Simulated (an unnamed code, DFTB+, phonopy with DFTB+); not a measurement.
**BaZn (Pm-3m): cheap methods against DFT phonons**

Aim: how near do cheap force models come to DFT for the phonons of BaZn (Pm-3m)?

Calculated with the unnamed code; DFT LDA, scalar-relativistic, plane waves, PAW (first level).

### Step 1. The structure

It takes space group Pm-3m (No. 221, cubic). Conventional cell: a = 4.079 Å, b = 4.079 Å, c = 4.079 Å, α = 90.00°, β = 90.00°, γ = 90.00°. Ba has 8 Zn at 3.53 Å nearest. Nearest to Zn lie 8 Ba at 3.53 Å. Farther neighbours are not listed.

Coordinates:

```cif
data_structure
_symmetry_space_group_name_H-M 'Pm-3m'
_symmetry_Int_Tables_number 221
_cell_length_a 4.0785
_cell_length_b 4.0785
_cell_length_c 4.0785
_cell_angle_alpha 90.000
_cell_angle_beta 90.000
_cell_angle_gamma 90.000
_cell_volume 67.84
loop_
_atom_site_label
_atom_site_type_symbol
_atom_site_symmetry_multiplicity
_atom_site_Wyckoff_symbol
_atom_site_fract_x
_atom_site_fract_y
_atom_site_fract_z
_atom_site_occupancy
Ba1 Ba 1 a 0.00000 0.00000 0.00000 1
Zn1 Zn 1 b 0.50000 0.50000 0.50000 1
```

### Step 2. A probe with smearing

A cheap run with smearing and empty bands tells whether the crystal has a gap, which sets the smearing width and the k meshes later on.

input.yaml reads:

```yaml
crystal:
  lattice:
    - [4.07851334, 0.0, 0.0]
    - [0.0, 4.07851334, 0.0]
    - [0.0, 0.0, 4.07851334]
  atoms:
    - { symbol: Ba, position: [0.0, 0.0, 0.0] }
    - { symbol: Zn, position: [0.5, 0.5, 0.5] }
kpoints:
  mp_grid: { grid: [4, 4, 4] }
hamiltonian:
  xc: lda
scf:
  occupations: { method: gaussian, width: 0.1 }
output:
  forces: true
  stress: true
  eigenvalues: true
```

Launch:

```sh
$ dft run input.yaml --threads 2 --pin off --max-ram 5120MiB --backend cpu --events-out ev --progress --plain --runs-dir out
```

Numbers of over 12 decimals in the logs are rounded to 6 here.

The program printed:

```text
Engine: dft, x86_64-unknown-linux-gnu
Pseudopotentials: kind: paw
Pseudopotential: Ba, paw, valence charge 10, recommended cutoff 420 eV (normal), Ba.paw
Pseudopotential: Zn, paw, valence charge 12, recommended cutoff 420 eV (normal), Zn.paw
Functional definition: SPW92
  exchange = slater_x
  correlation = pw_c
Crystal: 2 atoms, lattice volume = 67.843 Å³
Basis set: ecut = 420 eV, 1357 PW (Γ)
Bands: 15, of which v1, the nominal top of the filled ones, is band 11 counted from 1 (10 counted from 0)
Symmetry: 48 space group operations
Space group: Pm-3m (ITA 221), of the structure as read, at distance tolerance 4.1e-5 Å
k-points: 10 of 64
Non-local potential: Ba, projectors of the file, l = 0: 3, l = 1: 2, l = 2: 2, l = 3: 2
Non-local potential: Zn, projectors of the file, l = 0: 2, l = 1: 2, l = 2: 3, l = 3: 1
PAW form: soft (Blöchl's): semilocal exchange-correlation on the pseudo side does not see the compensation charge
[...]
E_ewald      = -1561.881059
  E_core_change = 1.839657  (= ΣΔE_core)
  E_smearing   = -0.017355  (= −TS)
  E_closure    = -0.000000  (closes the sum)
  Σ components = -9026.033316   (vs F -9026.033316, Δ=0.00e0)
--- Forces (eV/Å), atoms counted from 1 ---
  atom   1  Ba     0.00000000    -0.00000000    -0.00000000
  atom   2  Zn     0.00000000     0.00000000     0.00000000
  max |Σ_I F_I| component: 1.91e-29 eV/Å
--- Stress (GPa, compression-positive) ---
       -2.983044      -0.000000       0.000000
       -0.000000      -2.983044       0.000000
        0.000000       0.000000      -2.983044
  P = ⅓ Tr σ = -2.9830 GPa (-29.830 kbar)
--- Band table (eV; the first three rows and the last of 10) ---
  k-point 0: bands = [... 7 lower, 0.5090, 0.5090, 2.1672, 8.0574, 8.0574, 11.0827, 11.0827, 11.0827]
  k-point 1: bands = [... 7 lower, 0.5105, 0.5118, 2.9085, 7.4475, 8.3078, 9.8773, 9.8773, 10.7517]
  k-point 2: bands = [... 7 lower, 0.5145, 0.5324, 4.1971, 5.6468, 8.6301, 9.1793, 9.1793, 12.4096]
  k-point 9: bands = [... 7 lower, 0.5692, 0.5692, 5.5151, 6.3305, 6.3305, 6.3305, 13.0296, 13.0296]
[key lines of the parts left out:]
SCF converged after 7 iterations
Free energy (F): -9026.033316 eV
Fermi energy:    7.416617 eV
```

Elapsed: 1.1 s, on 2 threads of AMD EPYC 9R45, shared host; peak memory 0.36 GiB; 1.2 s of CPU time.

Numbers from this step:

- pressure: -2.983 GPa
- volume per atom: 33.92 Å³
- gap on the k-mesh: 0 eV

No gap opens on this mesh, so smearing is kept; the start stands at -3.0 GPa.

### Step 3. Relaxation

Harmonic phonons need atoms free of forces, and the cell at zero pressure is wanted, so the reference level first brings cell and atoms to rest.

input.yaml, the sections that differ from step 2:

```yaml
kpoints:
  mp_grid: { grid: [10, 10, 10] }
output:
  forces: true
  stress: true
  eigenvalues: true
  write_density: true
  write_potential: true
  elf: true
  volumetric_format: npy
relax:
  adjacent_minimum: "off"
  f_tol: 0.005
  max_steps: 80
  cell: { stress_tol: 0.05 }
# crystal, hamiltonian, scf: as in step 2
```

The program printed:

```text
[...]
Crystal: 2 atoms, lattice volume = 67.843 Å³
Basis set: ecut = 420 eV, 1357 PW (Γ)
Bands: 15, of which v1, the nominal top of the filled ones, is band 11 counted from 1 (10 counted from 0)
Symmetry: 48 space group operations
[...]
k-points: 56 of 1000
[...]
SCF iter   1: F=—  HF=-9026.052402 eV  |F-HF|=—  |Δ(HF+E_count)|=         —  Δρ=3.15e-3  dr2=4.28e-3  ethr=1.77e-3  ⟨swp⟩=7.3  Hψ=5587  notcnv=0
[...]
SCF iter   7: F=-9026.051077 eV  HF=-9026.051077 eV  |F-HF|=6.54e-9  |Δ(HF+E_count)|=   5.92e-8  Δρ=4.18e-6  dr2=7.88e-9  ethr=4.55e-10  ⟨swp⟩=9.9  Hψ=6594  notcnv=0
SCF 1 converged in 7 iterations: F = -9026.051077 eV  dr2 = 7.88e-9
[...]
relax step   1: F+E_penalty+E_count = -9026.05107704 eV  Δ(F+E_penalty+E_count) = +0.000e0 eV  max|allowed force component| = 3.412e-29 eV/Å  Δτ_max = 0.0000 Å  P = -2.578 GPa  Ω = 67.843 Å³  (7 SCF iters, dr2 threshold 1.00e-7 eV, accepted)
[...]
relax step   2: F+E_penalty+E_count = -9026.10471644 eV  Δ(F+E_penalty+E_count) = -5.364e-2 eV  max|allowed force component| = 9.499e-30 eV/Å  Δτ_max = 0.0000 Å  P = -1.308 GPa  Ω = 63.526 Å³  energy of the carried Pulay correction = +2.108e-4 eV  (7 SCF iters, dr2 threshold 2.00e-7 eV, accepted)
[...]
relax step   4: F+E_penalty+E_count = -9026.11862468 eV  Δ(F+E_penalty+E_count) = -6.583e-4 eV  max|allowed force component| = 1.502e-29 eV/Å  Δτ_max = 0.0000 Å  P = -0.028 GPa  Ω = 60.368 Å³  energy of the carried Pulay correction = +3.740e-4 eV  (5 SCF iters, dr2 threshold 2.00e-7 eV, accepted)
[...]
relax step   5: F+E_penalty+E_count = -9026.11837763 eV  Δ(F+E_penalty+E_count) = +2.471e-4 eV  max|allowed force component| = 8.546e-30 eV/Å  Δτ_max = 0.0000 Å  P = -0.033 GPa  Ω = 60.368 Å³  stress off target by 3.32e-2 GPa  SCF on the basis re-selected at this cell (its energy is not comparable with the rows above)  (7 SCF iters)
basis re-selected at this cell: Δ(F+E_penalty+E_count) = +2.471e-4 eV, ΔP = -0.005 GPa vs the last step (what re-selecting the basis moved, of the pressure what is left beyond the Pulay correction that the steps carried, after the strain that the cell walked since its last selection, with what the two solves' SCF thresholds leave and, on support functions, any second-order correction that the steps lacked; it is no measure of the basis error at this ecutwfc). The dense FFT grid was sized anew with the basis: this SCF ran on 27×27×27 points, the steps before it on 30×30×30, so part of this shift can come from that change (see relax.cell in the input reference). [rest of the remark cut]
SCF converged after 7 iterations
Free energy (F): -9026.118378 eV
[...]
Internal energy: -9026.110497 eV  (E = F + TS)
E sigma→0 (E₀):  -9026.114437 eV
Entropy (-TS):   -0.007881 eV (-3.940 meV/atom)
Fermi energy:    8.680622 eV
[...]
--- Stress (GPa, compression-positive) ---
       -0.033238      -0.000000       0.000000
       -0.000000      -0.033238      -0.000000
        0.000000      -0.000000      -0.033238
  P = ⅓ Tr σ = -0.0332 GPa (-0.332 kbar)
--- Band table (eV; the first three rows and the last of 56) ---
  k-point 0: bands = [... 7 lower, 1.6563, 1.6563, 3.1449, 9.1803, 9.1803, 12.6107, 12.6107, 12.6107]
  k-point 1: bands = [... 7 lower, 1.6573, 1.6573, 3.3007, 9.2271, 9.2280, 12.2333, 12.2333, 12.2525]
  k-point 2: bands = [... 7 lower, 1.6602, 1.6602, 3.7268, 9.0554, 9.3588, 11.5627, 11.5627, 12.0051]
  k-point 55: bands = [... 7 lower, 1.7340, 1.7340, 6.8409, 7.2678, 7.2678, 7.2678, 14.8482, 14.8482]
--- Relaxed structure (4 steps of the walk, 4 accepted, 1 SCFs on fresh bases) ---
  F+E_penalty+E_count = -9026.11837763 eV   max|allowed force component| = 8.546e-30 eV/Å   (the final SCF, on the basis selected at the relaxed cell)
  cell:  # Å, volume = 60.3676 Å³
    - [3.922847, 0, 0]
    - [0, 3.922847, 0]
    - [0, 0, 3.922847]
  atoms:
    - { symbol: Ba, position: [0, 0, 0] }
    - { symbol: Zn, position: [0.5, 0.500000, 0.5] }
```

It took 4.3 s on 2 threads; peak memory 0.46 GiB.

The steps of the relaxation:

| step | energy less that of the first step (eV) | largest force component (eV/Å) | pressure (GPa) | volume (Å³) |
| --- | --- | --- | --- | --- |
| 1 | 0.0000 | 0.0000 | -2.58 | 67.84 |
| 2 | -0.0536 | 0.0000 | -1.31 | 63.53 |
| 3 | -0.0669 | 0.0000 | 0.33 | 59.62 |
| 4 | -0.0675 | 0.0000 | -0.03 | 60.37 |
| 5* | -0.0673 | 0.0000 | -0.03 | 60.37 |

Relaxation steps marked * repeat the geometry before them on a plane-wave basis chosen anew for their cell, so energy and pressure can jump there.

Forces are held to the 48 operations that the run works with; a distortion that breaks them can't arise in this run.

| conventional cell, symmetrised | before | after | change |
| --- | --- | --- | --- |
| a (Å) | 4.079 | 3.923 | -3.8 % |
| b (Å) | 4.079 | 3.923 | -3.8 % |
| c (Å) | 4.079 | 3.923 | -3.8 % |
| volume (Å³/atom) | 33.92 | 30.18 | -11.0 % |

The relaxed structure:

```cif
data_structure
_symmetry_space_group_name_H-M 'P 1'
_symmetry_Int_Tables_number 1
_cell_length_a 3.9228
_cell_length_b 3.9228
_cell_length_c 3.9228
_cell_angle_alpha 90.000
_cell_angle_beta 90.000
_cell_angle_gamma 90.000
_cell_volume 60.37
loop_
_atom_site_label
_atom_site_type_symbol
_atom_site_fract_x
_atom_site_fract_y
_atom_site_fract_z
_atom_site_occupancy
Ba1 Ba 0.00000 0.00000 0.00000 1
Zn2 Zn 0.50000 0.50000 0.50000 1
```

Worked out from the results:

| Quantity | Value |
| --- | --- |
| pressure | -0.03324 GPa |
| volume per atom | 30.18 Å³ |

### Step 4. Relaxing the cell and atoms

The search is taken up again from its last cell.

input.yaml: that of step 3 with these lines changed.

```diff
@@ -2,5 +2,5 @@
   lattice:
-    - [4.07851334, 0.0, 0.0]
-    - [0.0, 4.07851334, 0.0]
-    - [0.0, 0.0, 4.07851334]
+    - [3.9228469939, 0.0, 0.0]
+    - [0.0, 3.9228469939, 0.0]
+    - [0.0, 0.0, 3.9228469939]
   atoms:
```

The program printed:

```text
[...]
Crystal: 2 atoms, lattice volume = 60.368 Å³
Basis set: ecut = 420 eV, 1189 PW (Γ)
Bands: 15, of which v1, the nominal top of the filled ones, is band 11 counted from 1 (10 counted from 0)
Symmetry: 48 space group operations
[...]
k-points: 56 of 1000
[...]
SCF iter   1: F=—  HF=-9026.119997 eV  |F-HF|=—  |Δ(HF+E_count)|=         —  Δρ=3.35e-3  dr2=4.03e-3  ethr=1.77e-3  ⟨swp⟩=7.5  Hψ=5550  notcnv=0
[...]
SCF iter   7: F=-9026.118378 eV  HF=-9026.118378 eV  |F-HF|=2.17e-9  |Δ(HF+E_count)|=   2.61e-7  Δρ=4.45e-6  dr2=7.15e-9  ethr=4.55e-10  ⟨swp⟩=7.9  Hψ=6437  notcnv=0
SCF 1 converged in 7 iterations: F = -9026.118378 eV  dr2 = 7.15e-9
[...]
relax step   1: F+E_penalty+E_count = -9026.11837762 eV  Δ(F+E_penalty+E_count) = +0.000e0 eV  max|allowed force component| = 3.316e-29 eV/Å  Δτ_max = 0.0000 Å  P = -0.033 GPa  Ω = 60.368 Å³  (7 SCF iters, dr2 threshold 1.00e-7 eV, accepted)
[...]
SCF 2 converged in 7 iterations: F = -9026.118378 eV  dr2 = 2.56e-12
relax step   2: F+E_penalty+E_count = -9026.11837763 eV  Δ(F+E_penalty+E_count) = -2.003e-9 eV  max|allowed force component| = 3.241e-29 eV/Å  Δτ_max = 0.0000 Å  P = -0.033 GPa  Ω = 60.368 Å³  stress off target by 3.32e-2 GPa  SCF on the basis re-selected at this cell (its energy is not comparable with the rows above)  (7 SCF iters)
basis re-selected at this cell: Δ(F+E_penalty+E_count) = -2.003e-9 eV, ΔP = -0.000 GPa vs the last step (what re-selecting the basis moved, of the pressure what is left beyond the Pulay correction that the steps carried, after the strain that the cell walked since its last selection, with what the two solves' SCF thresholds leave and, on support functions, any second-order correction that the steps lacked; it is no m [...]
SCF converged after 7 iterations
Free energy (F): -9026.118378 eV
[...]
Internal energy: -9026.110497 eV  (E = F + TS)
E sigma→0 (E₀):  -9026.114437 eV
Entropy (-TS):   -0.007881 eV (-3.940 meV/atom)
Fermi energy:    8.680622 eV
[...]
--- Stress (GPa, compression-positive) ---
       -0.033237       0.000000      -0.000000
       -0.000000      -0.033237       0.000000
       -0.000000       0.000000      -0.033237
  P = ⅓ Tr σ = -0.0332 GPa (-0.332 kbar)
--- Band table (eV; the first three rows and the last of 56) ---
  k-point 0: bands = [... 7 lower, 1.6563, 1.6563, 3.1449, 9.1803, 9.1803, 12.6107, 12.6107, 12.6107]
  k-point 1: bands = [... 7 lower, 1.6573, 1.6573, 3.3007, 9.2271, 9.2280, 12.2333, 12.2333, 12.2525]
  k-point 2: bands = [... 7 lower, 1.6602, 1.6602, 3.7268, 9.0554, 9.3588, 11.5627, 11.5627, 12.0051]
  k-point 55: bands = [... 7 lower, 1.7341, 1.7341, 6.8409, 7.2678, 7.2678, 7.2678, 14.8482, 14.8482]
--- Relaxed structure (1 steps of the walk, 1 accepted, 1 SCFs on fresh bases) ---
[...]
cell:  # Å, volume = 60.3676 Å³
    - [3.9228469939, 0.0, 0.0]
    - [0.0, 3.9228469939, 0.0]
    - [0.0, 0.0, 3.9228469939]
  atoms:
    - { symbol: Ba, position: [0.0, 0.0, 0.0] }
    - { symbol: Zn, position: [0.500000, 0.500000, 0.500000] }
```

Run time: 1.5 s. Hardware: 2 threads; peak memory 0.44 GiB; 2.8 s of CPU time.

Little changed from the start: no atom moved by 0.005 Å and no cell edge by 0.1 %.

### Step 5. Tight relaxation

Linear response wants forces and stress near zero, so the relaxation is tightened. Mesh or smearing change with it, which can move the cell a little.

input.yaml, the sections that differ from step 4:

```yaml
kpoints:
  mp_grid: { grid: [12, 12, 12] }
scf:
  occupations: { method: methfessel_paxton, width: 0.15 }
output:
  forces: true
  stress: true
  eigenvalues: true
relax:
  adjacent_minimum: "off"
  f_tol: 0.001
  max_steps: 60
  cell: { stress_tol: 0.01 }
# crystal, hamiltonian: as in step 4
```

The program printed:

```text
[...]
Crystal: 2 atoms, lattice volume = 60.368 Å³
Basis set: ecut = 420 eV, 1189 PW (Γ)
Bands: 15, of which v1, the nominal top of the filled ones, is band 11 counted from 1 (10 counted from 0)
Symmetry: 48 space group operations
[...]
k-points: 84 of 1728
[...]
SCF iter   1: F=—  HF=-9026.114463 eV  |F-HF|=—  |Δ(HF+E_count)|=         —  Δρ=3.31e-3  dr2=3.82e-3  ethr=1.77e-3  ⟨swp⟩=7.4  Hψ=8164  notcnv=0
[...]
SCF iter   7: F=-9026.112933 eV  HF=-9026.112933 eV  |F-HF|=2.10e-9  |Δ(HF+E_count)|=   3.31e-7  S|Δr|=    0.00e0  Δρ=3.37e-6  dr2=6.52e-9  ethr=4.55e-10  ⟨swp⟩=4.2  Hψ=6414  notcnv=0
SCF 1 converged in 7 iterations: F = -9026.112933 eV  dr2 = 6.52e-9
[...]
relax step   1: F+E_penalty+E_count = -9026.11293325 eV  Δ(F+E_penalty+E_count) = +0.000e0 eV  max|allowed force component| = 2.090e-29 eV/Å  Δτ_max = 0.0000 Å  P = -0.025 GPa  Ω = 60.368 Å³  (7 SCF iters, dr2 threshold 1.00e-7 eV, accepted)
[...]
relax step   2: F+E_penalty+E_count = -9026.11293864 eV  Δ(F+E_penalty+E_count) = -5.391e-6 eV  max|allowed force component| = 1.841e-30 eV/Å  Δτ_max = 0.0000 Å  P = -0.008 GPa  Ω = 60.332 Å³  energy of the carried Pulay correction = +1.743e-6 eV  (5 SCF iters, dr2 threshold 1.51e-9 eV, accepted)
[...]
relax step   3: F+E_penalty+E_count = -9026.11293699 eV  Δ(F+E_penalty+E_count) = +1.649e-6 eV  max|allowed force component| = 2.367e-30 eV/Å  Δτ_max = 0.0000 Å  P = -0.008 GPa  Ω = 60.332 Å³  stress off target by 7.93e-3 GPa  SCF on the basis re-selected at this cell (its energy is not comparable with the rows above)  (8 SCF iters)
[...]
SCF converged after 8 iterations
Stability not checked: this state was not tested for a lower state beside it, because cold or Methfessel-Paxton smearing, or corrected tetrahedra, fill the levels in a way that the test cannot read (fill_not_monotonic; see scf.lower_state_search)
Free energy (F): -9026.112937 eV
[...]
Internal energy: -9026.111757 eV  (E = F + TS)
E sigma→0 (E₀):  -9026.112642 eV
Entropy (-TS):   -0.001180 eV (-0.590 meV/atom)
Fermi energy:    8.747291 eV
[...]
--- Stress (GPa, compression-positive) ---
       -0.007926       0.000000       0.000000
        0.000000      -0.007926       0.000000
        0.000000       0.000000      -0.007926
  P = ⅓ Tr σ = -0.0079 GPa (-0.079 kbar)
--- Band table (eV; the first three rows and the last of 84) ---
  k-point 0: bands = [... 7 lower, 1.6574, 1.6574, 3.1488, 9.1868, 9.1868, 12.6178, 12.6178, 12.6178]
  k-point 1: bands = [... 7 lower, 1.6581, 1.6581, 3.2579, 9.2195, 9.2259, 12.3408, 12.3408, 12.3481]
  k-point 2: bands = [... 7 lower, 1.6602, 1.6602, 3.5639, 9.1831, 9.3135, 11.7951, 11.7951, 12.0052]
  k-point 83: bands = [... 7 lower, 1.7352, 1.7352, 6.8453, 7.2723, 7.2723, 7.2723, 14.8586, 14.8586]
--- Relaxed structure (2 steps of the walk, 2 accepted, 1 SCFs on fresh bases) ---
[...]
cell:  # Å, volume = 60.3317 Å³
    - [3.922068, 0, 0.0]
    - [0, 3.922068, 0]
    - [0.0, 0, 3.922068]
  atoms:
    - { symbol: Ba, position: [0, 0, 0] }
    - { symbol: Zn, position: [0.5, 0.5, 0.5] }
```

It took 2.8 s on 2 threads; peak memory 0.47 GiB.

Little changed from the start: no atom moved by 0.005 Å and no cell edge by 0.1 %.

Numbers from this step:

```
pressure        : -0.007926 GPa
volume per atom : 30.17 Å³
```

The pressure is down to 0.008 GPa, small enough for phonons.

(Continued in part 2 of 3.)

[Host names and launcher messages were left out of these logs when they were recorded.]

[Logs are printed without paths, hosts, clocks, repeated set-up lines and the standing remarks that a program may print on its own settings, such as how far it seeks lower states.]

[Hosts, paths, dates, database ids (printed as entryN), source tags and the programs' standing remarks are cut or masked in the printed files.]
